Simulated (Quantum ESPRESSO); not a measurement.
# BP: band edges against volume

How do the gap and the masses of BP follow its volume? The cell was relaxed beforehand at this level; its volume lies 1.1 % under that of the starting entry.

Main program and level: Quantum ESPRESSO 7.5; DFT PBEsol, scalar-relativistic, plane waves, GBRV ultrasoft pseudopotentials.

Report form: the programs' logs are mostly left out.

## (1) The structure

It takes space group F-43m (No. 216, cubic). The conventional cell has a = 4.521 Å, b = 4.521 Å, c = 4.521 Å, α = 90.00°, β = 90.00°, γ = 90.00°. Nearest to B lie 4 P at 1.96 Å. Nearest to P lie 4 B at 1.96 Å. Farther neighbours are not listed.

Coordinates:

```cif
data_structure
_symmetry_space_group_name_H-M 'F-43m'
_symmetry_Int_Tables_number 216
_cell_length_a 4.5207
_cell_length_b 4.5207
_cell_length_c 4.5207
_cell_angle_alpha 90.000
_cell_angle_beta 90.000
_cell_angle_gamma 90.000
_cell_volume 92.39
loop_
_atom_site_label
_atom_site_type_symbol
_atom_site_symmetry_multiplicity
_atom_site_Wyckoff_symbol
_atom_site_fract_x
_atom_site_fract_y
_atom_site_fract_z
_atom_site_occupancy
B1 B 4 a 0.00000 0.00000 0.00000 1
P1 P 4 c 0.25000 0.25000 0.25000 1
```

## (2) Ground state

The ground state of the cell from which the strained cells are made.

The input, scf.in:

```
 &control
    calculation='scf',
    prefix='x',
    outdir='./tmp',
    pseudo_dir='./pseudo',
    tprnfor=.true.,
    tstress=.true.,
 /
 &system
    ibrav=0,
    nat=2,
    ntyp=2,
    ecutwfc=40.0,
    ecutrho=240.0,
    occupations='fixed',
    nbnd=6,
 /
 &electrons
    conv_thr=1.0d-12,
    mixing_beta=0.7,
    electron_maxstep=100,
 /
ATOMIC_SPECIES
 B      10.8100  B.upf
 P      30.9738  P.upf
CELL_PARAMETERS angstrom
     0.000000000    2.260350354    2.260350354
     2.260350354    0.000000000    2.260350354
     2.260350354    2.260350354    0.000000000
ATOMIC_POSITIONS crystal
 B      0.000000000   0.000000000   0.000000000
 P      0.750000000   0.750000000   0.750000000
K_POINTS automatic
 8 8 8 0 0 0
```

Run with:

```
> OMP_NUM_THREADS=1 mpirun -n 4 pw.x -nk 4 -in scf.in > scf.out
```

Elapsed: 1.7 s, on 4 MPI ranks of Arm Neoverse V2, shared host; peak memory 0.08 GiB; 6.5 s of CPU time.

Numbers from this step:

| Item | Value |
| --- | --- |
| free energy | -297.9729 eV |
| energy per atom | -148.9865 eV |
| volume per atom | 11.55 Å³ |
| pressure | -0.003000 GPa |
| gap on the ground-state mesh | 1.155 eV |

At this level the gap is 1.16 eV on the k-mesh of the self-consistent run, which can miss the band edges.

## (3) Cell, V/V0 = 1

The unstrained member of the series.

Changes to scf.in since step 2:

```diff
@@ -14,7 +14,8 @@
     ecutrho=240.0,
-    occupations='fixed',
-    nbnd=6,
+    occupations='smearing',
+    smearing='gaussian',
+    degauss=0.001,
  /
  &electrons
-    conv_thr=1.0d-12,
+    conv_thr=1.0d-10,
     mixing_beta=0.7,
```

The job ended after 1.6 s (4 MPI ranks; peak memory 0.08 GiB).

The pressure is 0.00 GPa.

The run ends at a pressure of 0.00 GPa.

## (4) Band edges, V/V0 = 1

The curvature is taken from levels at small steps around each extremum, in 13 directions and at two step lengths.

The input, bands.in:

```
 &control
  verbosity = 'high'
    calculation='bands',
    prefix='x',
    outdir='./tmp',
    pseudo_dir='./pseudo',
 /
 &system
  nbnd = 12
    ibrav=0,
    nat=2,
    ntyp=2,
    ecutwfc=40.0,
    ecutrho=240.0,
    occupations='smearing',
    smearing='gaussian',
    degauss=0.001,
 /
 &electrons
  diago_full_acc = .true.
  diago_thr_init = 1.0d-9
    conv_thr=1.0d-10,
    mixing_beta=0.7,
    electron_maxstep=100,
 /
ATOMIC_SPECIES
 B      10.8100  B.upf
 P      30.9738  P.upf
CELL_PARAMETERS angstrom
     0.000000000    2.260350354    2.260350354
     2.260350354    0.000000000    2.260350354
     2.260350354    2.260350354    0.000000000
ATOMIC_POSITIONS crystal
 B      0.000000000   0.000000000   0.000000000
 P      0.750000000   0.750000000   0.750000000
K_POINTS crystal
 106
   0.000000000  0.416599591  0.416599591 1
   0.000000000  0.430989429  0.430989429 1
   0.014389837  0.416599591  0.430989429 1
   0.014389837  0.430989429  0.416599591 1
   0.010175152  0.426774743  0.436949894 1
  -0.010175152  0.426774743  0.416599591 1
   0.010175152  0.436949894  0.426774743 1
  -0.010175152  0.416599591  0.426774743 1
      [... 98 more points cut here ...]
```

Run with:

```
> OMP_NUM_THREADS=1 mpirun -n 4 pw.x -nk 4 -in bands.in > bands.out
```

It took 4.8 s on 4 MPI ranks; peak memory 0.09 GiB; 19 s of CPU time.

Principal masses from central differences at 0.008 and 0.03 1/Å; none where several bands meet, where no mass tensor could be fitted or where the gap at the point is too small for a parabola; 0.04 and 0.08 1/Å away from Γ, extrapolated to zero step, since the plane-wave count jumps with k. Band extrema:

| band | point | k1 | k2 | k3 | valleys in the zone | degeneracy | E - E_VBM (eV) | direct gap there (eV) | m1 (m_e) | m2 (m_e) | m3 (m_e) | DOS mass of one valley (m_e) | conductivity mass (m_e) | non-parabolicity (1/eV) |
| --- | --- | --- | --- | --- | --- | --- | --- | --- | --- | --- | --- | --- | --- | --- |
| conduction | Γ-X 0.83 | 0 | 0.4166 | 0.4166 | 6 | 1 | 1.115 | 5.135 | 0.222 | 0.222 | 1.27 | 0.398 | 0.307 | - |
| valence | Γ | 0 | 0 | 0 | 1 | 3 | 0 | 3.378 | - | - | - | - | - | - |

The gap is 1.115 eV. Spin–orbit coupling, left out, would remix the top valence bands.

## (5) Cell, V/V0 = 0.98

The volume is imposed; shape and ions relax where symmetry leaves them free.

The cell differs from the one that the last finished run ended in (a 3.197 → 3.175 Å, b 3.197 → 3.175 Å, c 3.197 → 3.175 Å).

Changes to scf.in since step 3:

```diff
@@ -27,5 +27,5 @@
 CELL_PARAMETERS angstrom
-     0.000000000    2.260350354    2.260350354
-     2.260350354    0.000000000    2.260350354
-     2.260350354    2.260350354    0.000000000
+     0.000000000    2.245179760    2.245179760
+     2.245179760    0.000000000    2.245179760
+     2.245179760    2.245179760    0.000000000
 ATOMIC_POSITIONS crystal
```

Run with:

```
> OMP_NUM_THREADS=1 mpirun -n 4 pw.x -nk 4 -in scf.in > scf.out
```

The job ended after 1.6 s (4 MPI ranks; peak memory 0.16 GiB; 5.8 s of CPU time).

The pressure is 3.55 GPa.

The run ends at a pressure of 3.55 GPa.

## (6) Band edges, V/V0 = 0.98

The input, bands.in:

```
 &control
  verbosity = 'high'
    calculation='bands',
    prefix='x',
    outdir='./tmp',
    pseudo_dir='./pseudo',
 /
 &system
  nbnd = 12
    ibrav=0,
    nat=2,
    ntyp=2,
    ecutwfc=40.0,
    ecutrho=240.0,
    occupations='smearing',
    smearing='gaussian',
    degauss=0.001,
 /
 &electrons
  diago_full_acc = .true.
  diago_thr_init = 1.0d-9
    conv_thr=1.0d-10,
    mixing_beta=0.7,
    electron_maxstep=100,
 /
ATOMIC_SPECIES
 B      10.8100  B.upf
 P      30.9738  P.upf
CELL_PARAMETERS angstrom
     0.000000000    2.245179760    2.245179760
     2.245179760    0.000000000    2.245179760
     2.245179760    2.245179760    0.000000000
ATOMIC_POSITIONS crystal
 B      0.000000000   0.000000000   0.000000000
 P      0.750000000   0.750000000   0.750000000
K_POINTS crystal
 106
   0.000000000  0.419137628  0.419137628 1
   0.000000000  0.433430887  0.433430887 1
   0.014293258  0.419137628  0.433430887 1
   0.014293258  0.433430887  0.419137628 1
   0.010106860  0.429244488  0.439351348 1
  -0.010106860  0.429244488  0.419137628 1
   0.010106860  0.439351348  0.429244488 1
  -0.010106860  0.419137628  0.429244488 1
      [... 98 more points cut here ...]
```

Run with:

```
> OMP_NUM_THREADS=1 mpirun -n 4 pw.x -nk 4 -in bands.in > bands.out
```

Elapsed: 4.7 s, on 4 MPI ranks; peak memory 0.16 GiB; 19 s of CPU time.

Principal masses from central differences at 0.008 and 0.03 1/Å; none where several bands meet, where no mass tensor could be fitted or where the gap at the point is too small for a parabola; 0.04 and 0.08 1/Å away from Γ, extrapolated to zero step, since the plane-wave count jumps with k. Band extrema:

| band | point | k1 | k2 | k3 | valleys in the zone | degeneracy | E - E_VBM (eV) | direct gap there (eV) | m1 (m_e) | m2 (m_e) | m3 (m_e) | DOS mass of one valley (m_e) | conductivity mass (m_e) | non-parabolicity (1/eV) |
| --- | --- | --- | --- | --- | --- | --- | --- | --- | --- | --- | --- | --- | --- | --- |
| conduction | Γ-X 0.84 | 0 | 0.4191 | 0.4191 | 6 | 1 | 1.086 | 5.188 | 0.222 | 0.222 | 1.3 | 0.4 | 0.306 | - |
| valence | Γ | 0 | 0 | 0 | 1 | 3 | 0 | 3.41 | - | - | - | - | - | - |

The gap is 1.086 eV, -28 meV against the first member of the series.

## (7) Cell, V/V0 = 1.02

The cell differs from the one that the last finished run ended in (a 3.175 → 3.218 Å, b 3.175 → 3.218 Å, c 3.175 → 3.218 Å).

Changes to scf.in since step 5:

```diff
@@ -27,5 +27,5 @@
 CELL_PARAMETERS angstrom
-     0.000000000    2.245179760    2.245179760
-     2.245179760    0.000000000    2.245179760
-     2.245179760    2.245179760    0.000000000
+     0.000000000    2.275319998    2.275319998
+     2.275319998    0.000000000    2.275319998
+     2.275319998    2.275319998    0.000000000
 ATOMIC_POSITIONS crystal
```

Run with:

```
> OMP_NUM_THREADS=1 mpirun -n 4 pw.x -nk 4 -in scf.in > scf.out
```

Run time: 1.6 s. Hardware: 4 MPI ranks; peak memory 0.17 GiB.

The pressure is -3.23 GPa.

The run ends at a pressure of -3.23 GPa.

## (8) Band edges, V/V0 = 1.02

The input, bands.in:

```
 &control
  verbosity = 'high'
    calculation='bands',
    prefix='x',
    outdir='./tmp',
    pseudo_dir='./pseudo',
 /
 &system
  nbnd = 12
    ibrav=0,
    nat=2,
    ntyp=2,
    ecutwfc=40.0,
    ecutrho=240.0,
    occupations='smearing',
    smearing='gaussian',
    degauss=0.001,
 /
 &electrons
  diago_full_acc = .true.
  diago_thr_init = 1.0d-9
    conv_thr=1.0d-10,
    mixing_beta=0.7,
    electron_maxstep=100,
 /
ATOMIC_SPECIES
 B      10.8100  B.upf
 P      30.9738  P.upf
CELL_PARAMETERS angstrom
     0.000000000    2.275319998    2.275319998
     2.275319998    0.000000000    2.275319998
     2.275319998    2.275319998    0.000000000
ATOMIC_POSITIONS crystal
 B      0.000000000   0.000000000   0.000000000
 P      0.750000000   0.750000000   0.750000000
K_POINTS crystal
 106
   0.000000000  0.414994836  0.414994836 1
   0.000000000  0.429479973  0.429479973 1
   0.014485137  0.414994836  0.429479973 1
   0.014485137  0.429479973  0.414994836 1
   0.010242539  0.425237374  0.435479913 1
  -0.010242539  0.425237374  0.414994836 1
   0.010242539  0.435479913  0.425237374 1
  -0.010242539  0.414994836  0.425237374 1
      [... 98 more points cut here ...]
```

Run with:

```
> OMP_NUM_THREADS=1 mpirun -n 4 pw.x -nk 4 -in bands.in > bands.out
```

It took 4.7 s on 4 MPI ranks; peak memory 0.17 GiB; 19 s of CPU time.

Principal masses from central differences at 0.008 and 0.03 1/Å; none where several bands meet, where no mass tensor could be fitted or where the gap at the point is too small for a parabola; 0.04 and 0.08 1/Å away from Γ, extrapolated to zero step, since the plane-wave count jumps with k. Band extrema:

| band | point | k1 | k2 | k3 | valleys in the zone | degeneracy | E - E_VBM (eV) | direct gap there (eV) | m1 (m_e) | m2 (m_e) | m3 (m_e) | DOS mass of one valley (m_e) | conductivity mass (m_e) | non-parabolicity (1/eV) |
| --- | --- | --- | --- | --- | --- | --- | --- | --- | --- | --- | --- | --- | --- | --- |
| conduction | Γ-X 0.83 | 0 | 0.415 | 0.415 | 6 | 1 | 1.142 | 5.087 | 0.223 | 0.223 | 1.24 | 0.395 | 0.307 | - |
| valence | Γ | 0 | 0 | 0 | 1 | 3 | 0 | 3.349 | - | - | - | - | - | - |

The gap is 1.142 eV, +27 meV against the first member of the series.

## (9) Cell, V/V0 = 0.96

The cell differs from the one that the last finished run ended in (a 3.218 → 3.153 Å, b 3.218 → 3.153 Å, c 3.218 → 3.153 Å).

Changes to scf.in since step 7:

```diff
@@ -27,5 +27,5 @@
 CELL_PARAMETERS angstrom
-     0.000000000    2.275319998    2.275319998
-     2.275319998    0.000000000    2.275319998
-     2.275319998    2.275319998    0.000000000
+     0.000000000    2.229801334    2.229801334
+     2.229801334    0.000000000    2.229801334
+     2.229801334    2.229801334    0.000000000
 ATOMIC_POSITIONS crystal
```

Run with:

```
> OMP_NUM_THREADS=1 mpirun -n 4 pw.x -nk 4 -in scf.in > scf.out
```

Run time: 1.6 s. Hardware: 4 MPI ranks; peak memory 0.17 GiB.

The pressure is 7.46 GPa.

The run ends at a pressure of 7.46 GPa.

## (10) Band edges, V/V0 = 0.96

The input, bands.in:

```
 &control
  verbosity = 'high'
    calculation='bands',
    prefix='x',
    outdir='./tmp',
    pseudo_dir='./pseudo',
 /
 &system
  nbnd = 12
    ibrav=0,
    nat=2,
    ntyp=2,
    ecutwfc=40.0,
    ecutrho=240.0,
    occupations='smearing',
    smearing='gaussian',
    degauss=0.001,
 /
 &electrons
  diago_full_acc = .true.
  diago_thr_init = 1.0d-9
    conv_thr=1.0d-10,
    mixing_beta=0.7,
    electron_maxstep=100,
 /
ATOMIC_SPECIES
 B      10.8100  B.upf
 P      30.9738  P.upf
CELL_PARAMETERS angstrom
     0.000000000    2.229801334    2.229801334
     2.229801334    0.000000000    2.229801334
     2.229801334    2.229801334    0.000000000
ATOMIC_POSITIONS crystal
 B      0.000000000   0.000000000   0.000000000
 P      0.750000000   0.750000000   0.750000000
K_POINTS crystal
 106
   0.000000000  0.422030037  0.422030037 1
   0.000000000  0.436225393  0.436225393 1
   0.014195356  0.422030037  0.436225393 1
   0.014195356  0.436225393  0.422030037 1
   0.010037633  0.432067669  0.442105302 1
  -0.010037633  0.432067669  0.422030037 1
   0.010037633  0.442105302  0.432067669 1
  -0.010037633  0.422030037  0.432067669 1
      [... 98 more points cut here ...]
```

Run with:

```
> OMP_NUM_THREADS=1 mpirun -n 4 pw.x -nk 4 -in bands.in > bands.out
```

Wall time 4.9 s (4 MPI ranks); peak memory 0.17 GiB; 19 s of CPU time.

Principal masses from central differences at 0.008 and 0.03 1/Å; none where several bands meet, where no mass tensor could be fitted or where the gap at the point is too small for a parabola; 0.04 and 0.08 1/Å away from Γ, extrapolated to zero step, since the plane-wave count jumps with k. Band extrema:

| band | point | k1 | k2 | k3 | valleys in the zone | degeneracy | E - E_VBM (eV) | direct gap there (eV) | m1 (m_e) | m2 (m_e) | m3 (m_e) | DOS mass of one valley (m_e) | conductivity mass (m_e) | non-parabolicity (1/eV) |
| --- | --- | --- | --- | --- | --- | --- | --- | --- | --- | --- | --- | --- | --- | --- |
| conduction | Γ-X 0.84 | 0 | 0.422 | 0.422 | 6 | 1 | 1.057 | 5.241 | 0.222 | 0.222 | 1.35 | 0.404 | 0.307 | - |
| valence | Γ | 0 | 0 | 0 | 1 | 3 | 0 | 3.445 | - | - | - | - | - | - |

The gap is 1.057 eV, -58 meV against the first member of the series.

## (11) Cell, V/V0 = 1.04

The cell differs from the one that the last finished run ended in (a 3.153 → 3.239 Å, b 3.153 → 3.239 Å, c 3.153 → 3.239 Å).

Changes to scf.in since step 9:

```diff
@@ -27,5 +27,5 @@
 CELL_PARAMETERS angstrom
-     0.000000000    2.229801334    2.229801334
-     2.229801334    0.000000000    2.229801334
-     2.229801334    2.229801334    0.000000000
+     0.000000000    2.290095217    2.290095217
+     2.290095217    0.000000000    2.290095217
+     2.290095217    2.290095217    0.000000000
 ATOMIC_POSITIONS crystal
```

Run with:

```
> OMP_NUM_THREADS=1 mpirun -n 4 pw.x -nk 4 -in scf.in > scf.out
```

Run time: 1.6 s. Hardware: 4 MPI ranks; peak memory 0.17 GiB.

The pressure is -6.17 GPa.

The run ends at a pressure of -6.17 GPa.

## (12) Band edges, V/V0 = 1.04

The input, bands.in:

```
 &control
  verbosity = 'high'
    calculation='bands',
    prefix='x',
    outdir='./tmp',
    pseudo_dir='./pseudo',
 /
 &system
  nbnd = 12
    ibrav=0,
    nat=2,
    ntyp=2,
    ecutwfc=40.0,
    ecutrho=240.0,
    occupations='smearing',
    smearing='gaussian',
    degauss=0.001,
 /
 &electrons
  diago_full_acc = .true.
  diago_thr_init = 1.0d-9
    conv_thr=1.0d-10,
    mixing_beta=0.7,
    electron_maxstep=100,
 /
ATOMIC_SPECIES
 B      10.8100  B.upf
 P      30.9738  P.upf
CELL_PARAMETERS angstrom
     0.000000000    2.290095217    2.290095217
     2.290095217    0.000000000    2.290095217
     2.290095217    2.290095217    0.000000000
ATOMIC_POSITIONS crystal
 B      0.000000000   0.000000000   0.000000000
 P      0.750000000   0.750000000   0.750000000
K_POINTS crystal
 106
   0.000000000  0.412249566  0.412249566 1
   0.000000000  0.426828765  0.426828765 1
   0.014579199  0.412249566  0.426828765 1
   0.014579199  0.426828765  0.412249566 1
   0.010309050  0.422558616  0.432867667 1
  -0.010309050  0.422558616  0.412249566 1
   0.010309050  0.432867667  0.422558616 1
  -0.010309050  0.412249566  0.422558616 1
      [... 98 more points cut here ...]
```

Run with:

```
> OMP_NUM_THREADS=1 mpirun -n 4 pw.x -nk 4 -in bands.in > bands.out
```

Run time: 4.9 s. Hardware: 4 MPI ranks; peak memory 0.17 GiB; 19 s of CPU time.

Principal masses from central differences at 0.008 and 0.03 1/Å; none where several bands meet, where no mass tensor could be fitted or where the gap at the point is too small for a parabola; 0.04 and 0.08 1/Å away from Γ, extrapolated to zero step, since the plane-wave count jumps with k. Band extrema:

| band | point | k1 | k2 | k3 | valleys in the zone | degeneracy | E - E_VBM (eV) | direct gap there (eV) | m1 (m_e) | m2 (m_e) | m3 (m_e) | DOS mass of one valley (m_e) | conductivity mass (m_e) | non-parabolicity (1/eV) |
| --- | --- | --- | --- | --- | --- | --- | --- | --- | --- | --- | --- | --- | --- | --- |
| conduction | Γ-X 0.82 | 0 | 0.4122 | 0.4122 | 6 | 1 | 1.168 | 5.036 | 0.223 | 0.223 | 1.22 | 0.393 | 0.307 | - |
| valence | Γ | 0 | 0 | 0 | 1 | 3 | 0 | 3.322 | - | - | - | - | - | - |

The gap is 1.168 eV, +53 meV against the first member of the series.

## (13) Cell, V/V0 = 0.94

The cell differs from the one that the last finished run ended in (a 3.239 → 3.131 Å, b 3.239 → 3.131 Å, c 3.239 → 3.131 Å).

Changes to scf.in since step 11:

```diff
@@ -27,5 +27,5 @@
 CELL_PARAMETERS angstrom
-     0.000000000    2.290095217    2.290095217
-     2.290095217    0.000000000    2.290095217
-     2.290095217    2.290095217    0.000000000
+     0.000000000    2.214207808    2.214207808
+     2.214207808    0.000000000    2.214207808
+     2.214207808    2.214207808    0.000000000
 ATOMIC_POSITIONS crystal
```

Run with:

```
> OMP_NUM_THREADS=1 mpirun -n 4 pw.x -nk 4 -in scf.in > scf.out
```

It took 1.6 s on 4 MPI ranks; peak memory 0.17 GiB; 5.9 s of CPU time.

The pressure is 11.77 GPa.

The run ends at a pressure of 11.77 GPa.

## (14) Band edges, V/V0 = 0.94

The input, bands.in:

```
 &control
  verbosity = 'high'
    calculation='bands',
    prefix='x',
    outdir='./tmp',
    pseudo_dir='./pseudo',
 /
 &system
  nbnd = 12
    ibrav=0,
    nat=2,
    ntyp=2,
    ecutwfc=40.0,
    ecutrho=240.0,
    occupations='smearing',
    smearing='gaussian',
    degauss=0.001,
 /
 &electrons
  diago_full_acc = .true.
  diago_thr_init = 1.0d-9
    conv_thr=1.0d-10,
    mixing_beta=0.7,
    electron_maxstep=100,
 /
ATOMIC_SPECIES
 B      10.8100  B.upf
 P      30.9738  P.upf
CELL_PARAMETERS angstrom
     0.000000000    2.214207808    2.214207808
     2.214207808    0.000000000    2.214207808
     2.214207808    2.214207808    0.000000000
ATOMIC_POSITIONS crystal
 B      0.000000000   0.000000000   0.000000000
 P      0.750000000   0.750000000   0.750000000
K_POINTS crystal
 106
   0.000000000  0.425304011  0.425304011 1
   0.000000000  0.439400095  0.439400095 1
   0.014096085  0.425304011  0.439400095 1
   0.014096085  0.439400095  0.425304011 1
   0.009967437  0.435271448  0.445238885 1
  -0.009967437  0.435271448  0.425304011 1
   0.009967437  0.445238885  0.435271448 1
  -0.009967437  0.425304011  0.435271448 1
      [... 98 more points cut here ...]
```

Run with:

```
> OMP_NUM_THREADS=1 mpirun -n 4 pw.x -nk 4 -in bands.in > bands.out
```

It took 4.8 s on 4 MPI ranks; peak memory 0.17 GiB; 19 s of CPU time.

Principal masses from central differences at 0.008 and 0.03 1/Å; none where several bands meet, where no mass tensor could be fitted or where the gap at the point is too small for a parabola; 0.04 and 0.08 1/Å away from Γ, extrapolated to zero step, since the plane-wave count jumps with k. Band extrema:

| band | point | k1 | k2 | k3 | valleys in the zone | degeneracy | E - E_VBM (eV) | direct gap there (eV) | m1 (m_e) | m2 (m_e) | m3 (m_e) | DOS mass of one valley (m_e) | conductivity mass (m_e) | non-parabolicity (1/eV) |
| --- | --- | --- | --- | --- | --- | --- | --- | --- | --- | --- | --- | --- | --- | --- |
| conduction | Γ-X 0.85 | 0 | 0.4253 | 0.4253 | 6 | 1 | 1.026 | 5.296 | 0.222 | 0.222 | 1.42 | 0.411 | 0.308 | - |
| valence | Γ | 0 | 0 | 0 | 1 | 3 | 0 | 3.482 | - | - | - | - | - | - |

The gap is 1.026 eV, -89 meV against the first member of the series.

## (15) Cell, V/V0 = 1.06

The cell differs from the one that the last finished run ended in (a 3.131 → 3.259 Å, b 3.131 → 3.259 Å, c 3.131 → 3.259 Å).

Changes to scf.in since step 13:

```diff
@@ -27,5 +27,5 @@
 CELL_PARAMETERS angstrom
-     0.000000000    2.214207808    2.214207808
-     2.214207808    0.000000000    2.214207808
-     2.214207808    2.214207808    0.000000000
+     0.000000000    2.304682204    2.304682204
+     2.304682204    0.000000000    2.304682204
+     2.304682204    2.304682204    0.000000000
 ATOMIC_POSITIONS crystal
```

Run with:

```
> OMP_NUM_THREADS=1 mpirun -n 4 pw.x -nk 4 -in scf.in > scf.out
```

The job ended after 1.6 s (4 MPI ranks; peak memory 0.17 GiB).

The pressure is -8.83 GPa.

The run ends at a pressure of -8.83 GPa.

[end of part 1 of 2]

[Launcher and loader lines and one remark on files are left out of these logs.]

[Logs are printed without paths, hosts, clocks, repeated set-up lines and the standing remarks that a program may print on its own settings, such as how far it seeks lower states.]

[Hosts, paths, dates, database ids (printed as entryN), source tags and the programs' standing remarks are cut or masked in the printed files.]
